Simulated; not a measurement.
# Angle-resolved view of bilayer T-MnO2

How far below the vacuum do the levels of bilayer T-MnO2 lie, and where along the normal do they sit?

Main program and level: unnamed code; DFT, r2SCAN+U, plane-wave PAW, default files, scalar-relativistic.

### 1. Set-up

It takes space group P-3m1 (No. 164, trigonal). The conventional cell has a = 2.857 Å, b = 2.857 Å, c = 4.601 Å, α = 90.00°, β = 90.00°, γ = 120.00°. Mn has 6 O at 1.90 Å nearest. Nearest to O lie 3 Mn at 1.90 Å. Farther neighbours and most contacts between anions are not listed.

### 2. The crystal that the slab is cut from

The crystal itself, as given and without relaxation, is the reference for what the surface changes.

The input, input.yaml:

```yaml
crystal:
  lattice:
    - [2.8565781804, 0.0, 0.0]
    - [-1.4282890902, 2.4738692722, 0.0]
    - [0.0, 0.0, 4.6013740589]
  atoms:
    - { symbol: Mn, position: [0.0, 0.0, 0.5], spin: 4.0 }
    - { symbol: O, position: [0.3333333333, 0.6666666667, 0.70629257] }
    - { symbol: O, position: [0.6666666667, 0.3333333333, 0.29370743] }
magnetization:
  spin_polarized: true
kpoints:
  mp_grid: { grid: [12, 12, 6] }
scf:
  occupations: { method: fermi_dirac, width: 0.02 }
  n_extra_bands: 12
hamiltonian:
  xc: r2scan
  pseudopotentials: { kind: paw }
  hubbard: [{ species: Mn, l: d, u_eff: 1.9 }]
output:
  forces: true
  stress: true
  efg: { contact_densities: true }
  dos:
    projected: true
    de: 0.05
    e_range: [-30, 12]
    nscf_kmesh: { grid: [18, 18, 10] }
```

Command:

```console
dft run input.yaml --threads 4 --pin off --max-ram 8192MiB --backend cpu --events-out ev --progress --plain --runs-dir out
```

Numbers of over 12 decimals in the logs are rounded to 6 here.

What it wrote:

```text
Mn: projections on atomic orbitals take those of the free atom [Ne] 3s2 3p6 3d5 4s2, of charge +0.00 (hamiltonian.pseudopotentials.projection_atoms); the dataset's partial waves leave at most 9.0e-7 of an orbital's norm unspanned inside its sphere
O: projections on atomic orbitals take those of the free atom [He] 2s2 2p4, of charge +0.00 (hamiltonian.pseudopotentials.projection_atoms); the dataset's partial waves leave at most 1.9e-8 of an orbital's norm unspanned inside its sphere
scf.n_extra_bands = 12 over 14 filled bands (N_el = 27.0): the run solves 26 bands
Engine: dft, aarch64-unknown-linux-gnu
Pseudopotentials: kind: paw
Pseudopotential: Mn, paw, valence charge 15, recommended cutoff 500 eV (meta_gga), Mn.paw
Pseudopotential: O, paw, valence charge 6, recommended cutoff 500 eV (meta_gga), O.paw
Functional definition: r2SCAN
  parameter k0 = 0.174
  parameter k1 = 0.065
  parameter a1 = 4.9479
  exchange = r2scan_x(k0 = k0, k1 = k1, a1 = a1)
  correlation = r2scan_c
Crystal: 3 atoms, lattice volume = 32.517 Å³
Basis set: ecut = 500 eV, 833 PW (Γ), exchange–correlation on 96×96×144 points (64 copies of the dense FFT grid, shifted against one another)
Bands: 26, of which v1, the nominal top of the filled ones, is band 14 counted from 1 (13 counted from 0)
Symmetry: 12 space group operations
Space group: P-3m1 (ITA 164), of the structure as read, at distance tolerance 3.2e-5 Å
Magnetic group: BNS 164.85 (UNI 1315), of the structure as read, at distance tolerance 3.2e-5 Å
k-points: 100 of 864
Non-local potential: Mn, projectors of the file, l = 0: 3, l = 1: 2, l = 2: 3, l = 3: 1
Non-local potential: O, projectors of the file, l = 0: 2, l = 1: 2, l = 2: 1
PAW form: soft (Blöchl's): semilocal exchange-correlation on the pseudo side does not see the compensation charge
PAW frozen core: Mn, regenerated for the run's functional (the file was generated under x = pbe(κ = 0.804, μ = 0.219515), c = pbe(β = 0.066725))
PAW frozen core: O, regenerated for the run's functional (the file was generated under x = pbe(κ = 0.804, μ = 0.219515), c = pbe(β = 0.066725))
PAW one-centre angular grid: Mn, 590 points (default); XC on 160 Gauss nodes
PAW one-centre angular grid: O, 302 points (default); XC on 160 Gauss nodes
Initial density: superposition of atomic densities (chi_scale 0.1, normalization cell, long waves kept (reshape's long-wave potential 0.12 eV rms))
Starting moments: Σ|m| = 4 μB on 1 of 3 sites
Initial wavefunctions: pseudopotential atomic-orbital guess
Functional: x = r2scan, c = r2scan; τ floored in thin density (d = 2e-4 eV/Å³)
SCF iter   1: F=—  HF=-5040.232246 eV  |F-HF|=—  |Δ(HF+E_count)|=         —  Δρ=1.02e-1 (↑8.97e-2 ↓1.02e-1)  dr2=1.18e1  dr2_τ=8.00e-2  dr2_m=2.84e-1  M=3.000 μB ∫|m|=3.686 μB  β_m=0.30  ethr=3.10e-3  ⟨swp⟩=5.4  Hψ=23044  notcnv=0  defer=72
preconditioner: auto → none  [insulator: Δε(μ)=0.268 eV  Ē_g=21.783 eV  σ=0.020 eV  W_gap=1.00  n_scr=8 (ndim 8)  ℏωp=28.4 eV  f_vac=0.092  D(μ)=0.00/eV (n_scr^D=0)  ε∞_Penn≈2.7]
SCF iter   2: F=—  HF=-5040.867957 eV  |F-HF|=—  |Δ(HF+E_count)|=   6.36e-1  Δρ=1.19e-1 (↑1.19e-1 ↓6.86e-2)  dr2=8.26e0  dr2_τ=1.34e-1  dr2_m=6.57e-1  M=3.000 μB ∫|m|=3.508 μB  β_m=0.30  ethr=3.10e-3  ⟨swp⟩=3.2  Hψ=12145  notcnv=0  defer=1200  κ⁻¹=1.0e0(r=1)
SCF iter   3: F=—  HF=-5040.022528 eV  |F-HF|=—  |Δ(HF+E_count)|=   8.45e-1  Δρ=3.98e-2 (↑3.98e-2 ↓2.57e-2)  dr2=4.79e-1  dr2_τ=3.86e-2  dr2_m=1.61e-1  M=3.000 μB ∫|m|=3.611 μB  β_m=0.30  ethr=3.10e-3  ⟨swp⟩=3.9  Hψ=10926  notcnv=0  defer=1278  κ⁻¹=3.0e-3(r=2)
SCF iter   4: F=—  HF=-5040.288619 eV  |F-HF|=—  |Δ(HF+E_count)|=   2.66e-1  Δρ=1.92e-2 (↑1.92e-2 ↓1.83e-2)  dr2=1.18e-1  dr2_τ=8.46e-3  dr2_m=6.00e-2  M=3.000 μB ∫|m|=3.617 μB  β_m=1.00  ethr=1.78e-3  ⟨swp⟩=2.8  Hψ=8022  notcnv=0  defer=1280  κ⁻¹=2.9e-4(r=3)
SCF iter   5: F=—  HF=-5040.472249 eV  |F-HF|=—  |Δ(HF+E_count)|=   1.84e-1  Δρ=1.53e-2 (↑1.53e-2 ↓6.44e-3)  dr2=1.42e-1  dr2_τ=1.65e-3  dr2_m=7.41e-3  M=3.000 μB ∫|m|=3.561 μB  β_m=0.30  ethr=4.36e-4  ⟨swp⟩=2.6  Hψ=8842  notcnv=0  defer=1280  κ⁻¹=2.3e-5(r=4)
SCF iter   6: F=—  HF=-5040.494402 eV  |F-HF|=—  |Δ(HF+E_count)|=   2.22e-2  Δρ=6.20e-3 (↑6.20e-3 ↓1.75e-3)  dr2=7.90e-3  dr2_τ=3.55e-4  dr2_m=4.33e-3  M=3.000 μB ∫|m|=3.537 μB  β_m=1.20  ethr=4.36e-4  ⟨swp⟩=2.1  Hψ=6735  notcnv=0  defer=1282
Mixer restart at iter 6: flushing history
spin-set hold released at iteration 6 (site moments contracting): the magnetisation degrees of freedom join the quasi-Newton model from the next iteration; the mixer history was flushed
SCF iter   7: F=—  HF=-5040.516285 eV  |F-HF|=—  |Δ(HF+E_count)|=   2.19e-2  Δρ=2.25e-3 (↑7.41e-4 ↓2.25e-3)  dr2=1.14e-3  dr2_τ=1.00e-4  dr2_m=3.96e-4  M=3.000 μB ∫|m|=3.499 μB  β_m=1.20  ethr=2.93e-5  ⟨swp⟩=2.3  Hψ=8446  notcnv=0  defer=1282  κ⁻¹=1.0e0(r=1)
SCF iter   8: F=—  HF=-5040.529344 eV  |F-HF|=—  |Δ(HF+E_count)|=   1.31e-2  Δρ=3.01e-3 (↑3.01e-3 ↓5.64e-4)  dr2=2.37e-3  dr2_τ=5.38e-5  dr2_m=7.77e-4  M=3.000 μB ∫|m|=3.467 μB  β_m=1.20  ethr=4.22e-6  ⟨swp⟩=2.0  Hψ=7858  notcnv=0  defer=1282  κ⁻¹=5.5e-2(r=2)
SCF iter   9: F=—  HF=-5040.547157 eV  |F-HF|=—  |Δ(HF+E_count)|=   1.78e-2  Δρ=7.40e-4 (↑7.40e-4 ↓5.68e-4)  dr2=3.61e-5  dr2_τ=5.02e-6  dr2_m=9.46e-5  M=3.000 μB ∫|m|=3.380 μB  β_m=1.20  ethr=4.22e-6  ⟨swp⟩=2.4  Hψ=8072  notcnv=0  defer=1282  κ⁻¹=1.9e-2(r=3)
SCF iter  10: F=—  HF=-5040.550017 eV  |F-HF|=—  |Δ(HF+E_count)|=   2.86e-3  Δρ=4.25e-4 (↑4.25e-4 ↓3.70e-4)  dr2=1.24e-5  dr2_τ=1.94e-6  dr2_m=3.67e-5  M=3.000 μB ∫|m|=3.334 μB  β_m=1.20  ethr=1.34e-7  ⟨swp⟩=2.6  Hψ=9583  notcnv=0  defer=1280  κ⁻¹=6.5e-4(r=4)
SCF iter  11: F=—  HF=-5040.552535 eV  |F-HF|=—  |Δ(HF+E_count)|=   2.52e-3  Δρ=2.27e-4 (↑2.19e-4 ↓2.27e-4)  dr2=6.75e-6  dr2_τ=8.92e-7  dr2_m=1.06e-5  M=3.000 μB ∫|m|=3.320 μB  β_m=1.20  ethr=4.58e-8  ⟨swp⟩=2.6  Hψ=8188  notcnv=0  defer=1280  κ⁻¹=4.5e-4(r=5)
SCF iter  12: F=—  HF=-5040.555000 eV  |F-HF|=—  |Δ(HF+E_count)|=   2.47e-3  Δρ=9.05e-5 (↑5.04e-5 ↓9.05e-5)  dr2=2.31e-6  dr2_τ=8.21e-8  dr2_m=1.00e-6  M=3.000 μB ∫|m|=3.300 μB  β_m=1.20  ethr=2.50e-8  ⟨swp⟩=3.0  Hψ=10342  notcnv=0  defer=1280  κ⁻¹=7.0e-5(r=6)
SCF iter  13: F=—  HF=-5040.555140 eV  |F-HF|=—  |Δ(HF+E_count)|=   1.40e-4  Δρ=3.53e-5 (↑3.02e-5 ↓3.53e-5)  dr2=5.00e-7  dr2_τ=2.45e-8  dr2_m=7.73e-8  M=3.000 μB ∫|m|=3.296 μB  β_m=1.20  ethr=8.54e-9  ⟨swp⟩=2.8  Hψ=7370  notcnv=0  defer=1280  κ⁻¹=1.5e-5(r=7)
SCF iter  14: F=—  HF=-5040.555148 eV  |F-HF|=—  |Δ(HF+E_count)|=   8.34e-6  Δρ=1.25e-5 (↑1.22e-5 ↓1.25e-5)  dr2=5.67e-8  dr2_τ=4.28e-9  dr2_m=4.10e-9  M=3.000 μB ∫|m|=3.294 μB  β_m=1.20  ethr=3.70e-10  ⟨swp⟩=9.3  Hψ=31756  notcnv=0  κ⁻¹=1.7e-6(r=8)
SCF iter  15: F=—  HF=-5040.555149 eV  |F-HF|=—  |Δ(HF+E_count)|=   2.63e-7  Δρ=4.76e-6 (↑4.76e-6 ↓4.49e-6)  dr2=7.75e-9  dr2_τ=4.78e-10  dr2_m=1.51e-9  M=3.000 μB ∫|m|=3.294 μB  β_m=1.20  ethr=2.10e-10  ⟨swp⟩=5.0  Hψ=20524  notcnv=0  κ⁻¹=1.7e-6(r=8)
SCF iter  16: F=-5040.555149 eV  HF=-5040.555149 eV  |F-HF|=1.01e-9  |Δ(HF+E_count)|=   1.43e-7  Δρ=1.45e-6 (↑1.43e-6 ↓1.45e-6)  dr2=9.07e-10  dr2_τ=2.19e-11  dr2_m=1.64e-11  M=3.000 μB ∫|m|=3.294 μB  ethr=2.87e-11  ⟨swp⟩=4.0  Hψ=11709  notcnv=0
SCF 1 converged in 16 iterations: F = -5040.555149 eV  dr2 = 9.07e-10
  greatest PAW one-centre occupation: 1.000 electrons in one spin orbital (limit 2), on the Mn atom at site 0 (counted from 0), in its partial waves of l = 1
this state was not tested for a lower state beside it, because the mixer in use, unlike msr1, does not test its closes by its own steps (another_mixer; see scf.mixing.algorithm and scf.lower_state_search)
NSCF: frozen V_eff on 330 k-points
SCF converged after 16 iterations
Magnetization: 3.0000 μB (15.0000 up, 12.0000 down)
Absolute magnetization: 3.2958 μB (∫|ρ↑−ρ↓|, with the PAW one-centre terms)
Spin contamination: 0.0759 ħ² per cell (⟨S²⟩ above its minimum at these occupations)
Per-site moments (μB) at R_I (Å): [(2.711168, 0.784949), (-0.049992, 0.784949), (-0.049992, 0.784949)]
Free energy (F): -5040.555149 eV
Harris-Foulkes:  -5040.555149 eV  (|F-HF|=1.01e-9)
Internal energy: -5040.555149 eV  (E = F + TS)
E sigma→0 (E₀):  -5040.555149 eV
Fermi energy:    8.085808 eV
--- Per-component energies (eV) ---
  E_band       = -398.903605
  E_kinetic    = 650.487613
  E_local      = -3554.486609  (includes V_loc(G=0)·N_el)
  E_nonlocal   = 333.288574
  E_hartree    = 1449.228344
  E_xc         = -256.270955
  E_vxc        = -372.474118  (∫ρ·V_xc dr)
  E_hubbard    = 1.183953  (on-site DFT+U / exact-exchange correction)
  E_vhub       = -2.351343  (the Hubbard potential's part of the band-sum identity)
  E_paw        = -1624.151029  (= ΣΔE_a)
  E_vpaw       = -376.468737  (= ΣTr[D̂ρ^β])
  E_aug_tail   = 0.001934  (compensation charges beyond the density's cutoff)
  E_vtau       = 24.641364  (kinetic-family band-sum trace: ∫τ·v_τ [+ j·A + Jᵃ·Aᵃ] dr)
  E_ewald      = -2039.490050
  E_core_change = -0.346925  (= ΣΔE_core)
  E_smearing   = -0.000000  (= −TS)
  E_closure    = -0.000000  (closes the sum)
  Σ components = -5040.555149   (vs F -5040.555149, Δ=0.00e0)
--- Forces (eV/Å), atoms counted from 1 ---
  atom   1  Mn     0.00000000     0.00000000     0.00000000
  atom   2  O      0.00000000    -0.00000000     0.02851496
  atom   3  O     -0.00000000     0.00000000    -0.02851496
  max |Σ_I F_I| component: 6.63e-32 eV/Å
--- Stress (GPa, compression-positive) ---
        2.287705       0.000000      -0.000000
       -0.000000       2.287705       0.000000
        0.000000       0.000000       0.719784
  P = ⅓ Tr σ = 1.7651 GPa (17.651 kbar)
--- PAW observables at the nuclei: V_zz in 10²¹ V/m², potentials from the cell's mean, atoms counted from 1 ---
  atom   1  Mn V_zz =    +1.990199   η = 0.0000   by run symmetry: allowed
            electrostatic potential = -3025.297841 V   contact ρ = 87712.464003 e/Å³   contact ρ_s (e/Å³): all electrons -0.349132, valence +6.703278
  atom   2  O  V_zz =    -3.449101   η = 0.0000   by run symmetry: allowed
            electrostatic potential = -622.525320 V   contact ρ = 2154.028737 e/Å³   contact ρ_s (e/Å³): all electrons +0.376780, valence +0.254283
  atom   3  O  V_zz =    -3.449101   η = 0.0000   by run symmetry: allowed
            electrostatic potential = -622.525320 V   contact ρ = 2154.028737 e/Å³   contact ρ_s (e/Å³): all electrons +0.376780, valence +0.254283
--- Band table (eV; the first three rows and the last of 200) ---
  k-point 0 ↑: bands = [... 10 lower, 3.6268, 6.2259, 6.2936, 6.2936, 6.5618, 10.5873, 10.5873, 15.3357, ... 8 higher]
  k-point 1 ↑: bands = [... 10 lower, 3.6255, 5.9362, 6.2823, 6.2823, 6.6458, 10.6009, 10.6009, 15.6911, ... 8 higher]
  k-point 2 ↑: bands = [... 10 lower, 3.6228, 5.4570, 6.2599, 6.2599, 6.7027, 10.6280, 10.6280, 16.5846, ... 8 higher]
  k-point 99 ↓: bands = [... 10 lower, 4.9035, 4.9035, 10.2782, 10.8881, 10.8881, 11.9252, 11.9252, 21.1893, ... 8 higher]
Occupation matrices written to <dir>
```

Elapsed: 18 s, on 4 threads of Arm Neoverse V2, shared host; peak memory 0.7 GiB.

The column dr2 measures how far the density is from self-consistency, as an energy; F and HF (Harris–Foulkes) agree once it is small.

This step gave:

```
free energy                                    : -5040.5551 eV
Fermi energy                                   : 8.086 eV
magnetization                                  : 3.000 μB
absolute magnetization                         : 3.296 μB
site moments                                   : 2.711, -0.04999, -0.04999 μB
symmetry operations                            : 12
pressure                                       : 1.765 GPa
gap on the k-mesh                              : 2.313 eV
zero of energy                                 : valence-band maximum
share of occupied states in no projected shell : 0.0061 of the occupied states in the window
```

The DOS has structure finer than the step of the table below, so its rows give means over 1 eV, whole bins alone (the curve runs from -21.4 to 13.1 eV). Peaks (eV: height): total -18.1: 7.75, -4.3: 4.90, 3.3: 4.33, 3.7: 5.71; O 2p -4.3: 2.69, -2.2: 2.80, -1.4: 2.38, -0.7: 2.94; Mn 3d 3.3: 3.24, 3.7: 5.26, 4.0: 3.53, 4.9: 2.21; O 2s -18.3: 2.64, -18.1: 7.03.

* holds the states left over by the projection beside any projected weight of its own. DOS against E, zero at the valence-band maximum; means over each step; values in states/eV/cell:

| E (eV) | total | O 2p | Mn 3d | O 2s | Mn 4p* | Mn 4s |
| --- | --- | --- | --- | --- | --- | --- |
| -20 | 0.194 | 0.00517 | 0.00198 | 0.127 | 4.4e-4 | 0.0592 |
| -19 | 0.914 | 0.0253 | 0.0191 | 0.709 | 0.00651 | 0.152 |
| -18 | 2.89 | 0.0306 | 0.213 | 2.59 | 0.0153 | 0.0326 |
| -17 | 0.00232 | 0 | 3.0e-5 | 0.00227 | 1.1e-5 | 7.0e-7 |
| -16 | 0 | 0 | 0 | 0 | 0 | 0 |
| -15 | 0 | 0 | 0 | 0 | 0 | 0 |
| -14 | 0 | 0 | 0 | 0 | 0 | 0 |
| -13 | 0 | 0 | 0 | 0 | 0 | 0 |
| -12 | 0 | 0 | 0 | 0 | 0 | 0 |
| -11 | 0 | 0 | 0 | 0 | 0 | 0 |
| -10 | 0 | 0 | 0 | 0 | 0 | 0 |
| -9 | 0 | 0 | 0 | 0 | 0 | 0 |
| -8 | 0 | 0 | 0 | 0 | 0 | 0 |
| -7 | 0.330 | 0.135 | 0.183 | 0.00421 | 0.00163 | 0.00687 |
| -6 | 1.15 | 0.462 | 0.662 | 0.0150 | 0.00688 | 0.00703 |
| -5 | 2.18 | 1.27 | 0.837 | 0.0249 | 0.0166 | 0.0331 |
| -4 | 3.58 | 2.01 | 1.43 | 0.0633 | 0.0306 | 0.0443 |
| -3 | 1.69 | 1.03 | 0.602 | 0.0279 | 0.0174 | 0.0161 |
| -2 | 2.54 | 1.82 | 0.617 | 0.0474 | 0.0316 | 0.0310 |
| -1 | 2.84 | 2.31 | 0.456 | 0.0305 | 0.0393 | 0.00746 |
| 0 | 0.676 | 0.579 | 0.0827 | 0.00490 | 0.00756 | 0.00117 |
| 1 | 0 | 0 | 0 | 0 | 0 | 0 |
| 2 | 0.0810 | 0.0329 | 0.0416 | 0.00518 | 0.00120 | 1.6e-4 |
| 3 | 2.79 | 0.943 | 1.75 | 0.0646 | 0.0272 | 0.00677 |
| 4 | 2.13 | 0.329 | 1.78 | 0.00406 | 0.0106 | 0.00576 |
| 5 | 1.95 | 0.621 | 1.24 | 0.0622 | 0.0204 | 0.00182 |
| 6 | 0.0601 | 0.0239 | 0.0358 | 7.1e-5 | 3.1e-4 | 7.3e-6 |
| 7 | 0 | 0 | 0 | 0 | 0 | 0 |
| 8 | 3.5e-4 | 6.7e-6 | 0 | 1.2e-4 | 1.2e-5 | 2.2e-4 |
| 9 | 0.0463 | 0.00203 | 3.6e-5 | 0.0132 | 0.00302 | 0.0280 |
| 10 | 0.145 | 0.00955 | 3.7e-4 | 0.0308 | 0.0225 | 0.0816 |
| 11 | 0.297 | 0.0189 | 0.00133 | 0.0356 | 0.107 | 0.133 |
| 12 | 0.619 | 0.0258 | 0.00303 | 0.0317 | 0.375 | 0.183 |

Simulated valence spectra by photon energy, shown to 13 eV, since a deeper line would dwarf them at some energies; the 100 % can be that line's tail at the edge; this run's widths, added to any smearing of the DOS itself: Gaussian 0.6 eV, Lorentzian 0.05 eV plus 0.03 an eV of depth. The intensity by binding energy, zero at the valence-band maximum; values in % of the maximum within 13 eV:

| binding energy (eV) | 21.2 eV | 40.8 eV | 1486.7 eV | 9251.7 eV |
| --- | --- | --- | --- | --- |
| -1.0 | 0.984 | 0.974 | 0.912 | 1.35 |
| -0.5 | 3.32 | 3.15 | 2.05 | 2.26 |
| 0.0 | 28.4 | 26.2 | 12.9 | 10.1 |
| 0.5 | 79.9 | 73.8 | 35.5 | 25.7 |
| 1.0 | 98.6 | 92.5 | 51.5 | 43.9 |
| 1.5 | 83.8 | 79.9 | 52.1 | 55.9 |
| 2.0 | 82.0 | 80.5 | 62.1 | 75.1 |
| 2.5 | 79.8 | 79.5 | 63.1 | 70.8 |
| 3.0 | 49.7 | 51.9 | 48.5 | 47.2 |
| 3.5 | 71.1 | 77.3 | 81.8 | 76.8 |
| 4.0 | 90.9 | 97.8 | 99.7 | 99.2 |
| 4.5 | 85.6 | 90.7 | 86.0 | 82.5 |
| 5.0 | 60.8 | 65.0 | 62.8 | 60.9 |
| 5.5 | 38.0 | 43.0 | 48.8 | 45.6 |
| 6.0 | 25.8 | 31.2 | 40.1 | 28.5 |
| 6.5 | 19.6 | 24.0 | 31.7 | 24.5 |
| 7.0 | 8.76 | 10.6 | 14.2 | 14.2 |
| 7.5 | 2.36 | 2.80 | 4.14 | 5.40 |
| 8.0 | 1.03 | 1.22 | 2.19 | 3.75 |
| 8.5 | 0.674 | 0.807 | 1.78 | 3.59 |
| 9.0 | 0.495 | 0.607 | 1.65 | 3.70 |
| 9.5 | 0.386 | 0.489 | 1.63 | 3.95 |
| 10.0 | 0.311 | 0.413 | 1.69 | 4.31 |
| 10.5 | 0.258 | 0.362 | 1.80 | 4.79 |
| 11.0 | 0.218 | 0.329 | 1.96 | 5.39 |
| 11.5 | - | 0.309 | 2.19 | 6.15 |
| 12.0 | - | 0.299 | 2.50 | 7.12 |
| 12.5 | - | 0.300 | 2.90 | 8.37 |

The spectra weight each projected shell by its atomic cross section (Dirac–Hartree–Slater) and angular factor, for linear light with the analyser at 0° from the polarisation. Broadening, on top of any smearing of the DOS itself: a Gaussian of 0.6 eV and a Lorentzian of 0.05 eV plus 0.03 times the binding energy (full widths), Fermi edge at 77 K. Curves are cut 10 eV under the photon energy, above any shell that the free atom's threshold puts out of reach, or at the lower edge of the window: 11.2 eV at 21.2 eV, 21.4 eV at 40.8 eV, 21.4 eV at 1486.7 eV and 21.4 eV at 9251.7 eV. Dipole terms alone, which is rough above 3 keV; no background, satellites or final-state effects.

How the area divides among the shells (%):

| shell | 21.2 eV | 40.8 eV | 1486.7 eV | 9251.7 eV |
| --- | --- | --- | --- | --- |
| Mn 4s | 0.1 | 0.1 | 2.5 | 9.7 |
| Mn 3d | 9.3 | 21.1 | 18.8 | 1.8 |
| O 2s | 0.0 | 8.6 | 72.0 | 87.4 |
| O 2p | 90.6 | 70.2 | 6.5 | 0.9 |

This run is spin-polarised, with a net moment of 3.00 μB a cell.

(Part 1 of 4 ends here.)

[Logs are printed without paths, hosts, clocks, repeated set-up lines and the standing remarks that a program may print on its own settings, such as how far it seeks lower states.]

[Hosts, paths, dates, database ids (printed as entryN), source tags and the programs' standing remarks are cut or masked in the printed files.]

[Maps of the electrostatic potential energy from the program leave out the sawtooth potential of an applied field or a dipole correction, so their vacuum need not be flat; work functions include it.]
